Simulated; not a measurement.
## The interstitial O_i (void) in MgF2 (P4_2/mnm) at charge −1

How does the lattice of MgF2 (P4_2/mnm) respond to O_i (void) at charge −1, and which states lie at the filling edge? The model is a cell of 72 host atoms with 1 O put in.

Method: plane-wave PAW DFT, PBEsol; relaxation and single points of a defect supercell at fixed charge in a uniform background.

## (1) Starting point

The cell holds 73 atoms: 24 Mg, 48 F and 1 O. Its edges and angles: a = 9.279 Å, b = 9.279 Å, c = 9.191 Å, α = 90.0°, β = 90.0°, γ = 90.0°. It derives from MgF2 (space group P4_2/mnm). Nearest the centre at fractional (0.000, 0.250, 0.250): O73 at 0.00 Å, F6 at 1.84 Å, F45 at 1.84 Å, F40 at 1.84 Å, F11 at 1.84 Å, Mg26 at 2.44 Å, Mg8 at 2.44 Å, Mg37 at 2.44 Å. The cell carries charge −1.

As a file:

```xyz
73
Lattice="9.2787 0.0000 0.0000 0.0000 9.2787 0.0000 0.0000 0.0000 9.1909" Properties=species:S:1:pos:R:3 pbc="T T T"
Mg    2.3197    2.3197    1.5318
Mg    0.0000    0.0000    0.0000
F     3.2315    3.2315    0.0000
F     3.7276    0.9118    1.5318
F     1.4079    1.4079    0.0000
F     0.9118    3.7276    1.5318
Mg    2.3197    2.3197    4.5955
Mg    0.0000    0.0000    3.0636
F     3.2315    3.2315    3.0636
F     3.7276    0.9118    4.5955
F     1.4079    1.4079    3.0636
F     0.9118    3.7276    4.5955
Mg    2.3197    2.3197    7.6591
Mg    0.0000    0.0000    6.1273
F     3.2315    3.2315    6.1273
F     3.7276    0.9118    7.6591
F     1.4079    1.4079    6.1273
F     0.9118    3.7276    7.6591
Mg    2.3197    6.9591    1.5318
Mg    0.0000    4.6394    0.0000
F     3.2315    7.8709    0.0000
F     3.7276    5.5512    1.5318
F     1.4079    6.0472    0.0000
F     0.9118    8.3669    1.5318
Mg    2.3197    6.9591    4.5955
Mg    0.0000    4.6394    3.0636
F     3.2315    7.8709    3.0636
F     3.7276    5.5512    4.5955
F     1.4079    6.0472    3.0636
F     0.9118    8.3669    4.5955
Mg    2.3197    6.9591    7.6591
Mg    0.0000    4.6394    6.1273
F     3.2315    7.8709    6.1273
F     3.7276    5.5512    7.6591
F     1.4079    6.0472    6.1273
F     0.9118    8.3669    7.6591
Mg    6.9591    2.3197    1.5318
Mg    4.6394    0.0000    0.0000
F     7.8709    3.2315    0.0000
F     8.3669    0.9118    1.5318
F     6.0472    1.4079    0.0000
F     5.5512    3.7276    1.5318
Mg    6.9591    2.3197    4.5955
Mg    4.6394    0.0000    3.0636
F     7.8709    3.2315    3.0636
F     8.3669    0.9118    4.5955
F     6.0472    1.4079    3.0636
F     5.5512    3.7276    4.5955
Mg    6.9591    2.3197    7.6591
Mg    4.6394    0.0000    6.1273
F     7.8709    3.2315    6.1273
F     8.3669    0.9118    7.6591
F     6.0472    1.4079    6.1273
F     5.5512    3.7276    7.6591
Mg    6.9591    6.9591    1.5318
Mg    4.6394    4.6394    0.0000
F     7.8709    7.8709    0.0000
F     8.3669    5.5512    1.5318
F     6.0472    6.0472    0.0000
F     5.5512    8.3669    1.5318
Mg    6.9591    6.9591    4.5955
Mg    4.6394    4.6394    3.0636
F     7.8709    7.8709    3.0636
F     8.3669    5.5512    4.5955
F     6.0472    6.0472    3.0636
F     5.5512    8.3669    4.5955
Mg    6.9591    6.9591    7.6591
Mg    4.6394    4.6394    6.1273
F     7.8709    7.8709    6.1273
F     8.3669    5.5512    7.6591
F     6.0472    6.0472    6.1273
F     5.5512    8.3669    7.6591
O     0.0000    2.3197    2.2977
```

The host's dielectric constants go in as inputs: (2.03, 2.03, 2.06) for the electrons alone, (5.73, 5.73, 4.84) with the ions, from a response run on this crystal (DFPT, PBEsol) at that run's own cell.

The cell's shortest repeat is 9.2 Å.

The total moment is held at 1 μB.

## (2) Geometry, PBEsol

Random displacements of about 0.05 Å break the site symmetry at the start, so that the relaxation can reach a distorted minimum if there is one. Forces are taken at one point at (¼, ¼, ¼). The cell holds 1 electron more than the neutral one, with a uniform background that keeps it neutral on the whole. The electron count is odd, so at least one spin is unpaired; this run locks the moment at 1 μB.

Input file qm1_M1.relax/input.yaml:

```yaml
crystal:
  lattice:
    - [4.63936861, 0.0, 0.0]
    - [0.0, 4.63936861, 0.0]
    - [0.0, 0.0, 3.06364118]
  atoms:
    - { symbol: Mg, position: [0.5, 0.5, 0.5] }
    - { symbol: Mg, position: [0.0, 0.0, 0.0] }
    - { symbol: F, position: [0.69653738, 0.69653738, 0.0] }
    - { symbol: F, position: [0.80346262, 0.19653738, 0.5] }
    - { symbol: F, position: [0.30346262, 0.30346262, 0.0] }
    - { symbol: F, position: [0.19653738, 0.80346262, 0.5] }
  supercell: [2, 2, 3]
  defects: [{ interstitial: { symbol: O, position: [0.0, 0.25, 0.25] } }]
total_charge: -1
basis:
  ecutwfc: 420
  xc_grid: 2
hamiltonian:
  xc: pbesol
  pseudopotentials: { kind: paw, paw: { folder: soft_1 }, xc_functional: pbe }
kpoints:
  mp_grid: { grid: [1, 1, 1], shift: [0.25, 0.25, 0.25] }
magnetization:
  spin_polarized: true
  initial_magnetization: 1
  spin_locking: { lock_magnetization: hard }
scf:
  occupations: { method: fixed }
  max_iter: 60
output:
  forces: true
  charged_corrections: { epsilon: [2.03, 2.03, 2.06], static_epsilon: [5.73, 5.73, 4.84] }
relax:
  f_tol: 0.02
  max_steps: 80
  random_displacement: { amplitude: 0.05, seed: 5283 }
checkpoint:
  write: "../qm1_M1.relax.run"
  compress: false
  write_wavefunctions: true
  write_every: 100000
```

Started as:

```bash
$ dft run input.yaml --threads 4 --pin off --max-ram 7536MiB --backend cpu --events-out ev --progress --plain --runs-dir out
```

Numbers of over 12 decimals in the logs are rounded to 6 here.

The log of the run:

```text
[... repeated set-up lines and file paths are left out, and long positions are rounded to six places ...]
Engine: dft, aarch64-unknown-linux-gnu
Pseudopotentials: kind: paw
Pseudopotential: Mg, paw, valence charge 10, recommended cutoff 420 eV (normal), soft_1/Mg.paw
Pseudopotential: F, paw, valence charge 7, recommended cutoff 420 eV (normal), soft_1/F.paw
Pseudopotential: O, paw, valence charge 6, recommended cutoff 420 eV (normal), soft_1/O.paw
Functional definition: PBEsol
  exchange = pbesol_x
  correlation = pbesol_c
Crystal: 73 atoms, lattice volume = 791.292 Å³
Basis set: ecut = 420 eV, 15483 PW (Γ), exchange–correlation on 128×128×128 points (8 copies of the dense FFT grid, shifted against one another)
Bands: 365, of which v1, the nominal top of the filled ones, is band 292 counted from 1 (291 counted from 0)
Symmetry: 1 space group operations
k-points: 1
Non-local potential: Mg, projectors of the file, l = 0: 3, l = 1: 2, l = 2: 1
Non-local potential: F, projectors of the file, l = 0: 2, l = 1: 2, l = 2: 1
Non-local potential: O, projectors of the file, l = 0: 2, l = 1: 2, l = 2: 1
PAW form: soft (Blöchl's): semilocal exchange-correlation on the pseudo side does not see the compensation charge
PAW frozen core: Mg, regenerated for the run's functional, and the local potential with it (the file was generated under x = pbe(κ = 0.804, μ = 0.219515), c = pbe(β = 0.066725))
PAW frozen core: F, regenerated for the run's functional, and the local potential with it (the file was generated under x = pbe(κ = 0.804, μ = 0.219515), c = pbe(β = 0.066725))
PAW frozen core: O, regenerated for the run's functional, and the local potential with it (the file was generated under x = pbe(κ = 0.804, μ = 0.219515), c = pbe(β = 0.066725))
PAW one-centre angular grid: Mg, 110 points (default); XC on 64 Gauss nodes
PAW one-centre angular grid: F, 110 points (default); XC on 64 Gauss nodes
PAW one-centre angular grid: O, 110 points (default); XC on 64 Gauss nodes
Initial density: superposition of atomic densities (chi_scale 0.1, normalization cell, long waves kept (reshape's long-wave potential 0.10 eV rms))
Starting moments: Σ|m| = 1 μB on 73 of 73 sites
Initial wavefunctions: pseudopotential atomic-orbital guess
Functional: x = pbesol(κ = 0.804, μ = 0.123457), c = pbesol(β = 0.046)
SCF iter   1: F=—  HF=-85000.741817 eV  |F-HF|=—  |Δ(HF+E_count)|=         —  Δρ=6.31e-2 (↑6.31e-2 ↓6.19e-2)  dr2=8.60e1  dr2_m=8.13e-1  M=1.000 μB ∫|m|=1.082 μB  β_m=0.30  ethr=3.10e-3  ⟨swp⟩=5.0  Hψ=2454  notcnv=0  defer=140
preconditioner: auto → Resta (q_TF=auto, 2.593 Å⁻¹)  ε∞=3.0  [insulator: Δε(μ)=0.221 eV  Ē_g=18.271 eV  n_scr=250 (ndim 8)  ℏωp=26.1 eV  f_vac=0.004  ε∞_Penn≈3.0]
spin=Collinear: Resta preconditioning applied to the charge; magnetization (m = ρ↑ − ρ↓) channel mixes plain (no charge-response kernel on spin).
SCF iter   2: F=—  HF=-84981.118573 eV  |F-HF|=—  |Δ(HF+E_count)|=    1.96e1  Δρ=3.53e-2 (↑3.44e-2 ↓3.53e-2)  dr2=2.92e1  dr2_m=5.23e-1  M=1.000 μB ∫|m|=1.095 μB  β_m=0.46  ethr=3.10e-3  ⟨swp⟩=2.5  Hψ=1325  notcnv=0  defer=138
SCF iter   3: F=—  HF=-84973.880590 eV  |F-HF|=—  |Δ(HF+E_count)|=    7.24e0  Δρ=1.28e-2 (↑1.17e-2 ↓1.28e-2)  dr2=4.74e0  dr2_m=9.25e-2  M=1.000 μB ∫|m|=1.116 μB  β_m=0.61  ethr=3.10e-3  ⟨swp⟩=2.0  Hψ=1324  notcnv=0  defer=142
SCF iter   4: F=—  HF=-84972.938828 eV  |F-HF|=—  |Δ(HF+E_count)|=   9.42e-1  Δρ=5.85e-3 (↑3.76e-3 ↓5.85e-3)  dr2=5.42e-1  dr2_m=3.68e-2  M=1.000 μB ∫|m|=1.386 μB  β_m=0.62  ethr=8.13e-4  ⟨swp⟩=2.0  Hψ=1127  notcnv=0  defer=138
SCF iter   5: F=—  HF=-84972.918820 eV  |F-HF|=—  |Δ(HF+E_count)|=   2.00e-2  Δρ=3.76e-3 (↑2.78e-3 ↓3.76e-3)  dr2=3.48e-1  dr2_m=4.26e-3  M=1.000 μB ∫|m|=1.168 μB  β_m=0.57  ethr=9.30e-5  ⟨swp⟩=3.0  Hψ=1033  notcnv=0  defer=143
SCF iter   6: F=—  HF=-84972.884631 eV  |F-HF|=—  |Δ(HF+E_count)|=   3.42e-2  Δρ=2.58e-3 (↑1.01e-3 ↓2.58e-3)  dr2=8.99e-2  dr2_m=9.20e-3  M=1.000 μB ∫|m|=1.425 μB  β_m=0.52  ethr=5.96e-5  ⟨swp⟩=2.5  Hψ=989  notcnv=0  defer=143
SCF iter   7: F=—  HF=-84972.886095 eV  |F-HF|=—  |Δ(HF+E_count)|=   1.46e-3  Δρ=4.97e-4 (↑4.60e-4 ↓4.97e-4)  dr2=4.83e-3  dr2_m=1.36e-4  M=1.000 μB ∫|m|=1.320 μB  β_m=0.63  ethr=1.54e-5  ⟨swp⟩=2.0  Hψ=841  notcnv=0  defer=143
SCF iter   8: F=—  HF=-84972.891501 eV  |F-HF|=—  |Δ(HF+E_count)|=   5.41e-3  Δρ=2.59e-4 (↑1.81e-4 ↓2.59e-4)  dr2=1.01e-3  dr2_m=1.09e-4  M=1.000 μB ∫|m|=1.332 μB  β_m=0.70  ethr=8.29e-7  ⟨swp⟩=2.0  Hψ=988  notcnv=0  defer=143
SCF iter   9: F=—  HF=-84972.892387 eV  |F-HF|=—  |Δ(HF+E_count)|=   8.86e-4  Δρ=1.71e-4 (↑4.42e-5 ↓1.71e-4)  dr2=3.50e-4  dr2_m=4.86e-5  M=1.000 μB ∫|m|=1.338 μB  β_m=0.85  ethr=1.74e-7  ⟨swp⟩=2.0  Hψ=986  notcnv=0  defer=143
SCF iter  10: F=—  HF=-84972.892444 eV  |F-HF|=—  |Δ(HF+E_count)|=   5.74e-5  Δρ=6.61e-5 (↑4.05e-5 ↓6.61e-5)  dr2=5.27e-5  dr2_m=4.59e-6  M=1.000 μB ∫|m|=1.335 μB  β_m=0.77  ethr=6.00e-8  ⟨swp⟩=2.0  Hψ=893  notcnv=0  defer=143
SCF iter  11: F=—  HF=-84972.892441 eV  |F-HF|=—  |Δ(HF+E_count)|=   2.52e-6  Δρ=3.51e-5 (↑8.64e-6 ↓3.51e-5)  dr2=1.22e-5  dr2_m=2.18e-6  M=1.000 μB ∫|m|=1.332 μB  β_m=0.88  ethr=9.04e-9  ⟨swp⟩=2.0  Hψ=915  notcnv=0  defer=143
SCF iter  12: F=—  HF=-84972.892442 eV  |F-HF|=—  |Δ(HF+E_count)|=   5.10e-7  Δρ=2.03e-5 (↑1.01e-5 ↓2.03e-5)  dr2=5.21e-6  dr2_m=4.77e-7  M=1.000 μB ∫|m|=1.332 μB  β_m=0.80  ethr=1.72e-9  ⟨swp⟩=3.0  Hψ=1712  notcnv=0
SCF iter  13: F=-84972.892441 eV  HF=-84972.892442 eV  |F-HF|=7.59e-7  |Δ(HF+E_count)|=   4.31e-7  Δρ=9.35e-6 (↑2.08e-6 ↓9.35e-6)  dr2=1.03e-6  dr2_m=1.40e-7  M=1.000 μB ∫|m|=1.333 μB  ethr=8.94e-10  ⟨swp⟩=3.5  Hψ=1583  notcnv=0
SCF 1 converged in 13 iterations: F = -84972.892441 eV  dr2 = 1.03e-6
  greatest PAW one-centre occupation: 1.000 electrons in one spin orbital (limit 2), on the Mg atom at site 60 (counted from 0), in its partial waves of l = 0
relax step   1: F+E_penalty+E_count = -84972.89244079 eV  Δ(F+E_penalty+E_count) = +0.000e0 eV  max|allowed force component| = 5.369e0 eV/Å  Δτ_max = 0.0000 Å  (13 SCF iters, dr2 threshold 1.00e-5 eV, accepted)
[... the SCF cycles and remarks between the steps are left out from here to the last step ...]
relax step   2: F+E_penalty+E_count = -84977.03653908 eV  Δ(F+E_penalty+E_count) = -4.144e0 eV  max|allowed force component| = 2.623e0 eV/Å  Δτ_max = 0.1985 Å  (7 SCF iters, dr2 threshold 1.00e-4 eV, accepted)
relax step   3: F+E_penalty+E_count = -84979.24921820 eV  Δ(F+E_penalty+E_count) = -2.213e0 eV  max|allowed force component| = 8.948e-1 eV/Å  Δτ_max = 0.1973 Å  (7 SCF iters, dr2 threshold 1.00e-4 eV, accepted)
[...]
relax step   8: F+E_penalty+E_count = -84980.20163489 eV  Δ(F+E_penalty+E_count) = -4.719e-2 eV  max|allowed force component| = 3.966e-1 eV/Å  Δτ_max = 0.1964 Å  (8 SCF iters, dr2 threshold 1.83e-6 eV, accepted)
relax step   9: F+E_penalty+E_count = -84980.25091674 eV  Δ(F+E_penalty+E_count) = -4.928e-2 eV  max|allowed force component| = 4.309e-1 eV/Å  Δτ_max = 0.1942 Å  (7 SCF iters, dr2 threshold 1.80e-5 eV, accepted)
relax step  10: F+E_penalty+E_count = -84980.34302266 eV  Δ(F+E_penalty+E_count) = -9.211e-2 eV  max|allowed force component| = 2.522e-1 eV/Å  Δτ_max = 0.2000 Å  (7 SCF iters, dr2 threshold 1.00e-4 eV, accepted)
relax step  11: F+E_penalty+E_count = -84980.37218923 eV  Δ(F+E_penalty+E_count) = -2.917e-2 eV  max|allowed force component| = 1.469e-1 eV/Å  Δτ_max = 0.1383 Å  (7 SCF iters, dr2 threshold 2.18e-5 eV, accepted)
relax step  12: F+E_penalty+E_count = -84980.37857777 eV  Δ(F+E_penalty+E_count) = -6.389e-3 eV  max|allowed force component| = 4.407e-2 eV/Å  Δτ_max = 0.0842 Å  (6 SCF iters, dr2 threshold 7.32e-6 eV, accepted)
SCF iter   1: F=—  HF=-84980.376631 eV  |F-HF|=—  |Δ(HF+E_count)|=         —  Δρ=8.06e-4 (↑4.00e-4 ↓8.06e-4)  dr2=2.71e-3  dr2_m=1.32e-3  M=1.000 μB ∫|m|=1.087 μB  β_m=0.30  ethr=2.16e-6  ⟨swp⟩=4.5  Hψ=1317  notcnv=0  defer=143
SCF iter   2: F=—  HF=-84980.376750 eV  |F-HF|=—  |Δ(HF+E_count)|=   1.18e-4  Δρ=5.52e-4 (↑2.78e-4 ↓5.52e-4)  dr2=1.15e-3  dr2_m=6.59e-4  M=1.000 μB ∫|m|=1.087 μB  β_m=0.60  ethr=4.64e-7  ⟨swp⟩=2.0  Hψ=1076  notcnv=0  defer=138
SCF iter   3: F=—  HF=-84980.377132 eV  |F-HF|=—  |Δ(HF+E_count)|=   3.83e-4  Δρ=9.31e-5 (↑6.02e-5 ↓9.31e-5)  dr2=9.42e-5  dr2_m=1.29e-5  M=1.000 μB ∫|m|=1.087 μB  β_m=0.57  ethr=1.97e-7  ⟨swp⟩=2.5  Hψ=1125  notcnv=0  defer=138
SCF iter   4: F=—  HF=-84980.378979 eV  |F-HF|=—  |Δ(HF+E_count)|=   1.85e-3  Δρ=4.21e-5 (↑1.75e-5 ↓4.21e-5)  dr2=1.09e-5  dr2_m=2.87e-6  M=1.000 μB ∫|m|=1.087 μB  β_m=0.65  ethr=1.62e-8  ⟨swp⟩=3.0  Hψ=895  notcnv=0  defer=138
SCF iter   5: F=—  HF=-84980.378980 eV  |F-HF|=—  |Δ(HF+E_count)|=   1.73e-6  Δρ=1.06e-5 (↑6.73e-6 ↓1.06e-5)  dr2=9.80e-7  dr2_m=1.93e-7  M=1.000 μB ∫|m|=1.087 μB  β_m=0.65  ethr=1.88e-9  ⟨swp⟩=2.0  Hψ=890  notcnv=0  defer=138
iter 6 did not close the SCF: its close was put off for a magnetic moment that had not settled (scf_convergence_deferred on its scf_iter line)
SCF iter   6: F=-84980.378981 eV  HF=-84980.378981 eV  |F-HF|=6.65e-9  |Δ(HF+E_count)|=   1.12e-7  Δρ=2.71e-6 (↑1.88e-6 ↓2.71e-6)  dr2=8.59e-8  dr2_m=1.68e-8  M=1.000 μB ∫|m|=1.087 μB  β_m=0.72  ethr=1.72e-11  ⟨swp⟩=3.0  Hψ=2272  notcnv=0
SCF iter   7: F=-84980.378981 eV  HF=-84980.378981 eV  |F-HF|=1.92e-9  |Δ(HF+E_count)|=   2.82e-8  Δρ=7.58e-7 (↑5.76e-7 ↓7.58e-7)  dr2=8.89e-9  dr2_m=9.95e-10  M=1.000 μB ∫|m|=1.087 μB  ethr=1.47e-11  ⟨swp⟩=2.0  Hψ=1751  notcnv=0
SCF 13 converged in 7 iterations: F = -84980.378981 eV  dr2 = 8.89e-9
relax step  13: F+E_penalty+E_count = -84980.37898061 eV  Δ(F+E_penalty+E_count) = -4.028e-4 eV  max|allowed force component| = 5.549e-3 eV/Å  Δτ_max = 0.0158 Å  (7 SCF iters, accepted)
NSCF: frozen V_eff on 1 k-points
the band table was solved once a step of the walk had ended and its energy, with any forces and stress, was formed, with the checks that follow a solve (3029 applications of the Hamiltonian). They found nothing against the state; [...]
SCF converged after 7 iterations
Stability checked in part: among states of this total moment the steps that led to this state did not find it unstable. No probe was made; neither looks for a lower state of another moment (fixed_total_moment; see scf.lower_state_search)
Magnetization: 1.0000 μB (292.0000 up, 291.0000 down)
Absolute magnetization: 1.0867 μB (∫|ρ↑−ρ↓|, with the PAW one-centre terms)
Spin contamination: 0.0027 ħ² per cell (⟨S²⟩ above its minimum at these occupations)
Per-site moments (μB) at R_I (Å): [(-2.401433572123627e-5, 0.812809), (9.482379812240379e-5, 0.805123), (1.2416877517949926e-5, 0.821375), [... 70 left out ...]
Free energy (F): -84980.378981 eV
Harris-Foulkes:  -84980.378981 eV  (|F-HF|=1.92e-9)
Internal energy: -84980.378981 eV  (E = F + TS)
E sigma→0 (E₀):  -84980.378981 eV
Fermi energy:    4.277284 (↑ 4.277284, ↓ 4.214348) eV
--- Per-component energies (eV) ---
  E_band       = -9834.927998
  E_kinetic    = 11428.092783
  E_local      = -66146.036268  (includes V_loc(G=0)·N_el)
  E_nonlocal   = 8944.090027
  E_hartree    = 23079.408184
  E_xc         = -4386.785371
  E_vxc        = -5665.852606  (∫ρ·V_xc dr)
  E_paw        = -16631.526971  (= ΣΔE_a)
  E_vpaw       = -4554.071251  (= ΣTr[D̂ρ^β])
  E_aug_tail   = 0.031492  (compensation charges beyond the density's cutoff)
  E_ewald      = -41271.138088
  E_core_change = 3.485231  (= ΣΔE_core)
  E_smearing   = -0.000000  (= −TS)
  E_closure    = 0.000000  (closes the sum)
  E_deformation_potential = -12.956968  (in the stress; not in F)
  Σ components = -84980.378981   (vs F -84980.378981, Δ=0.00e0)
--- Forces (eV/Å), atoms counted from 1 ---
  atom   1  Mg     0.00204997    -0.00427885    -0.00027835
  atom   2  Mg     0.00173375    -0.00056749    -0.00293294
  [... 3 atoms left out ...]
  atom   6  F      0.00015125     0.00125178    -0.00064699
  [... 1 atom left out ...]
  atom   8  Mg     0.00262281    -0.00244683     0.00199360
  [... 2 atoms left out ...]
  atom  11  F     -0.00425138     0.00109784    -0.00067583
  atom  12  F      0.00058781     0.00144050     0.00033488
  [... 13 atoms left out ...]
  atom  26  Mg    -0.00339082    -0.00396261     0.00049132
  [... 10 atoms left out ...]
  atom  37  Mg    -0.00370097    -0.00066486     0.00115659
  [... 2 atoms left out ...]
  atom  40  F      0.00064600     0.00066457     0.00153756
  [... 4 atoms left out ...]
  atom  45  F      0.00554907    -0.00226123    -0.00253826
  [... 27 atoms left out ...]
  atom  73  O     -0.00257255     0.00193632     0.00314301
  max |Σ_I F_I| component: 4.40e-5 eV/Å
--- Charged-cell corrections in eV (Makov–Payne, q = -1.000 e, ε = [5.730, 5.730, 4.840]) ---
  F (periodic)     = -84980.378981  (uncorrected; the corrections below are reported, never added to it)
  E_corr1          = +0.406973  (monopole, q²α_M/2ε̄L, of the cell on which ε is isotropic)
  F Makov-Payne    = -84979.972008  (F + E_corr1; no measured alignment; for a localised charge, not one spread in a band: unchecked)
  no potential alignment in this run, which stands beside a crystal: run the host's input off dft write-host-input, and read the two finished runs by dft place-levels (neither reads a slab, a wire or a sheet, whose cell leaves a vacuum)
--- Band table (eV) ---
  k-point 0 ↑: bands = ["-68.2876", "-68.2743", "-68.2642", "-68.2555", [... 357 left out ...] "17.9805", "18.0254", "18.0657", "18.0930"]
  k-point 0 ↓: bands = ["-68.2876", "-68.2744", "-68.2642", "-68.2555", [... 357 left out ...] "17.9842", "18.0357", "18.0812", "18.1058"]
--- Relaxed structure (13 steps of the walk, 13 accepted, 0 SCFs on fresh bases) ---
  F+E_penalty+E_count = -84980.37898061 eV   max|allowed force component| = 5.549e-3 eV/Å
  atoms:
    - { symbol: Mg, position: [0.253362, 0.251388, 0.166451] }
    - { symbol: Mg, position: [0.004938, -0.008088, -0.002706] }
    [... 3 atoms left out ...]
    - { symbol: F, position: [0.110977, 0.408826, 0.160299] }
    [... 1 atom left out ...]
    - { symbol: Mg, position: [0.002135, -0.000382, 0.332099] }
    [... 2 atoms left out ...]
    - { symbol: F, position: [0.155209, 0.150440, 0.332207] }
    - { symbol: F, position: [0.106889, 0.404792, 0.502568] }
    [... 13 atoms left out ...]
    - { symbol: Mg, position: [-0.005611, 0.494041, 0.334263] }
    [... 10 atoms left out ...]
    - { symbol: Mg, position: [0.756986, 0.243030, 0.162169] }
    [... 2 atoms left out ...]
    - { symbol: F, position: [0.900320, 0.080933, 0.158123] }
    [... 4 atoms left out ...]
    - { symbol: F, position: [0.748248, 0.461788, 0.381281] }
    [... 27 atoms left out ...]
    - { symbol: O, position: [-0.109886, 0.307048, 0.318576] }
```

Run time: 6.2 min. Hardware: 4 threads of Arm Neoverse V1, shared host; peak memory 3.2 GiB; 24 min of CPU time.

The steps of the relaxation:

```csv
step,energy less that of the first step (eV),largest force component (eV/Å)
1,0.0000,5.3685
2,-4.1441,2.6232
3,-6.3568,0.8948
4,-6.9796,0.3930
5,-7.1644,0.2270
6,-7.2002,0.3741
7,-7.2620,0.1266
8,-7.3092,0.3966
9,-7.3585,0.4309
10,-7.4506,0.2521
11,-7.4797,0.1469
12,-7.4861,0.0441
13,-7.4865,0.0055
```

The atoms that moved most (Å, from the sites as typed, ahead of the random displacement, the mean shift of all atoms taken out):

```csv
atom,dx,dy,dz,length
F45,-0.926,1.056,0.439,1.472
O73,-1.018,0.532,0.629,1.310
F48,-0.314,-0.332,0.187,0.493
F65,-0.176,0.266,-0.062,0.325
F64,0.203,0.164,0.066,0.269
Mg62,0.222,-0.097,0.041,0.245
F40,-0.011,-0.158,-0.080,0.177
F6,0.120,0.069,-0.060,0.151
```

The largest force component ends at 0.0055 eV/Å, within the tolerance of 0.02 eV/Å. The energy fell by 7.49 eV, counted from the randomly displaced start.

Neighbours of O73 at the end:

```csv
atom,distance (Å)
Mg37,1.986
Mg26,1.992
F45,2.031
Mg43,2.058
F40,2.566
F46,2.647
F47,2.667
F6,2.685
```

(Part 1 of 2 ends here.)

[Logs are printed without paths, hosts, clocks, repeated set-up lines and the standing remarks that a program may print on its own settings, such as how far it seeks lower states.]

[Hosts, paths, dates, database ids (printed as entryN), source tags and the programs' standing remarks are cut or masked in the printed files.]

[A defect's name tells the site on which it was built; relaxed atoms can leave that site.]

[For some hosts the program warned that the k-mesh of the response run may be too coarse for force constants and the static dielectric constant; such warnings are not shown here.]
